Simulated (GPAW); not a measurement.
# Cost against accuracy in the optics of CdF2, part 2 of 2

Settings are changed, step by step, from a base run on CdF2.

GPAW 26.7.0; DFT, PBE, plane-wave PAW (GPAW data sets), scalar-relativistic, RPA, optical limit.

So far, electronic dielectric constant ε∞, mean over x, y and z (by symmetry where fewer were run): step 4 (dielectric function, RPA) 2.63.

### Step 8. Coarser mesh, 8×8×8

A change of the response mesh tests the sum over the zone.

This step: DFT, PBE, plane-wave PAW (GPAW data sets), scalar-relativistic, bands at fixed density (GPAW 26.7.0).

nscf.py

```python
from ase.dft.bandgap import bandgap
from gpaw import GPAW, FermiDirac

calc = GPAW('gs.gpw').fixed_density(kpts={'size': (8, 8, 8), 'gamma': True}, nbands=40, convergence={'bands': 34},
                                    occupations=FermiDirac(0.001), txt='nscf.txt')
print('gap (eV)', bandgap(calc, output=None)[0])
print('direct gap (eV)', bandgap(calc, direct=True, output=None)[0])
print('top band over the Fermi level (eV)', min(calc.get_eigenvalues(kpt=k)[33] for k in range(len(calc.get_ibz_k_points()))) - calc.get_fermi_level())
calc.write('full.gpw', mode='all')
```

On the command line:

```bash
$ OMP_NUM_THREADS=1 python nscf.py
```

Numbers of over 12 decimals in the logs are rounded to 6 here.

What it wrote:

```text
Diagonalizing LCAO Hamiltonian
Converting LCAO to pw mode
convergence criteria:
- Maximum integral of absolute [eigenst]ate change: 4e-08 eV^2 / valence electron
maximum number of iterations: 150

SCF iterations
|iter     |      energy | eigst |  dens |
|iter:   1||             | +3.26 |       |
|iter:   2||             | +1.70 |       |
|iter:   3||             | +0.66 |       |
[...]
|iter:  13||             | -6.86 |       |
|iter:  14||             | -7.39 |       |
|iter:  15||             | -7.69c|       |
SCF steps: 15
  __  _  _
 | _ |_)|_||  |
 |__||  | ||/\| - 26.7.0

Versions:
  Python: 3.12.14
  ASE:    3.29.0
  Numpy:  2.5.5
  Scipy:  1.18.1
  Libxc:  7.0.0

Input parameters:
  mode=PW(ecut=500.0),
  convergence={'bands': 34},
  gpts=array([20, 20, 20]),
  kpts=MonkhorstPack(size=(8, 8, 8), gamma=True),
  maxiter=150,
  nbands=40,
  occupations=Occupations(name='fermi-dirac', width=0.001, fixmagmom=False),
  parallel={},
  xc=XC(name='PBE')

--- standard output ---
gap (eV) 3.070354
direct gap (eV) 3.532927
top band over the Fermi level (eV) 34.351329
```

The job ended after 21 s (1 thread of Arm Neoverse V2, shared host; peak memory 0.16 GiB).

Against step 3 (now k-mesh 8×8×8), the gap on the k-mesh stays at 3.07 eV.

### Step 9. Dielectric function on the coarser mesh, 8×8×8

This step: DFT, PBE, plane-wave PAW (GPAW data sets), scalar-relativistic, RPA, optical limit (GPAW 26.7.0).

df.py

```python
from gpaw.response.df import DielectricFunction

df = DielectricFunction('full.gpw', frequencies={'type': 'nonlinear', 'domega0': 0.03, 'omega2': 8},
                        ecut=50,
                        eta=0.15,
                        nbands=34,
                        txt='df.txt')
for direction in ['x']:
    df.get_dielectric_function(xc='RPA', direction=direction, filename=f'df_{direction}.csv')
```

On the command line:

```bash
$ OMP_NUM_THREADS=1 python df.py
```

What it wrote:

```text
Using integrator: PointIntegrator
NonLinearFrequencyDescriptor(from 0.000 to 61.014 eV, 490 points)
Nonperiodic BCs:  [False False False]
Using integrator: PointIntegrator
NonLinearFrequencyDescriptor(from 0.000 to 61.014 eV, 490 points)
Nonperiodic BCs:  [False False False]

Calculating chi0 body with:
    Ground state adapter containing:
    Number of spins: 1
    Number of kpoints: 512
    Number of irreducible kpoints: 29
    Number of completely occupied states: 13
    Number of partially occupied states: 13

    Linear response parametrization:
    q_c: [0.0, 0.0, 0.0]
[...]
Calculating chi0 optical extensions with:
    Ground state adapter containing:
    Number of spins: 1
    Number of kpoints: 512
    Number of irreducible kpoints: 29
    Number of completely occupied states: 13
    Number of partially occupied states: 13

    Linear response parametrization:
    Number of frequency points: 490
    Planewave cutoff: 50.0
    Number of bands: 34
    Number of planewaves: 27
    Broadening (eta): 0.15
Integrating chi0 head and wings.

Symmetries of q_c:
    Direct symmetries (Uq -> q): 48
    Indirect symmetries (TUq -> q): 0
In total 48 allowed symmetries.

29 groups of equivalent kpoints. 94.3359375% reduction.

Integral kind: spectral function wings
```

The job ended after 4.2 s (1 thread; peak memory 0.23 GiB).

Numbers from this step:

- electronic dielectric constant ε∞, mean over x, y and z (by symmetry where fewer were run): 2.631
- centre of weight of the strongest loss peak in the window: 16.59 eV

The sum runs over mesh points 0.25 Å⁻¹ apart with no interpolation, so peaks are partly noise of the mesh and static values carry its error.

The Im ε has structure finer than the step of the table below, so its rows give means over 0.5 eV, whole bins alone (the curve runs from 0 to 19.9 eV). Peaks (eV: height): base run 6.66: 1.39, 10.31: 2.60, 12.42: 2.18, 13.77: 2.39; dielectric function on the coarser mesh, 8×8×8 5.17: 1.28, 6.33: 1.55, 7.21: 1.62, 10.45: 2.58, 12.42: 2.25, 13.77: 2.39.

The runs together. Im ε against photon energy; means over each step:

```tsv
photon energy (eV)	base run	dielectric function on the coarser mesh, 8×8×8
0.5	0.00337	0.00337
1.0	0.00703	0.00704
1.5	0.0114	0.0114
2.0	0.0171	0.0172
2.5	0.0258	0.0258
3.0	0.0417	0.0415
3.5	0.0941	0.0872
4.0	0.342	0.425
4.5	0.793	0.615
5.0	1.03	1.18
5.5	1.14	1.15
6.0	1.25	1.13
6.5	1.27	1.38
7.0	1.26	1.25
7.5	1.27	1.22
8.0	1.14	1.17
8.5	1.04	1.04
9.0	1.27	1.28
9.5	1.42	1.40
10.0	2.22	2.20
10.5	2.33	2.36
11.0	1.42	1.40
11.5	1.17	1.17
12.0	1.58	1.61
12.5	1.95	1.93
13.0	1.58	1.57
13.5	2.14	2.18
14.0	2.28	2.30
14.5	2.06	1.91
15.0	1.51	1.63
15.5	1.09	1.15
16.0	1.02	0.912
16.5	0.874	0.866
17.0	0.683	0.731
17.5	0.866	0.860
18.0	0.883	0.876
18.5	0.867	0.862
19.0	0.823	0.826
19.5	0.682	0.687
```

ε∞ stays at 2.63, in 24 % of the base run's time with the bands' step included (this step alone took 4.2 s, against 13 s).

### Step 10. The ladder

Times include the step that made the bands; memory is that of the last step alone.

Times are for 1 thread of Arm Neoverse V2, shared host. The series side by side:

```tsv
no.	run	electronic dielectric constant ε∞, mean over x, y and z (by symmetry where fewer were run)	time	memory (GiB)
1	dielectric function, RPA	2.630	1.8 min	0.24
2	broadening, 0.3 eV	2.629	1.8 min	0.24
3	fewer bands	2.458	1.7 min	0.24
4	scissors of 2 eV	2.366	1.8 min	0.24
5	dielectric function on the coarser mesh, 8×8×8 (k not converged)	2.631	26 s	0.23
```

### Step 11. Results

- electronic dielectric constant ε∞, mean over x, y and z (by symmetry where fewer were run) (RPA): 2.63
- main peak of Im epsilon, first axis: 10.3 eV

What this shows: ε∞ moves most in “scissors of 2 eV” (-10 %) and “fewer bands” (-7 %). It changes by under 1 % in “broadening, 0.3 eV” and “dielectric function on the coarser mesh, 8×8×8”. On the mesh the gap is 3.07 eV and the least direct gap 3.53 eV, so on this mesh the band edges lie at different points. Across the runs of step 10 the electronic dielectric constant ε∞, mean over x, y and z (by symmetry where fewer were run) runs from 2.37 (scissors of 2 eV) to 2.63 (dielectric function on the coarser mesh, 8×8×8 (k not converged)), while the wall time spans a factor of 4.2. Excitons and phonon-assisted transitions are missing; PBE gaps are as a rule too small, which pulls the onset down and ε∞ up. The sum runs over mesh points, so small or evenly spaced maxima can still be ripples of the mesh. In this version of GPAW the matrix elements of the optical limit are incomplete, which can lower ε − 1 by up to a tenth where first-row anions or d states rule, and shift it by more in d metals.

[Machine, clock and banner lines and Python warnings are left out of the logs.]

[Logs are printed without paths, hosts, clocks, repeated set-up lines and the standing remarks that a program may print on its own settings, such as how far it seeks lower states.]

[Hosts, paths, dates, database ids (printed as entryN), source tags and the programs' standing remarks are cut or masked in the printed files.]
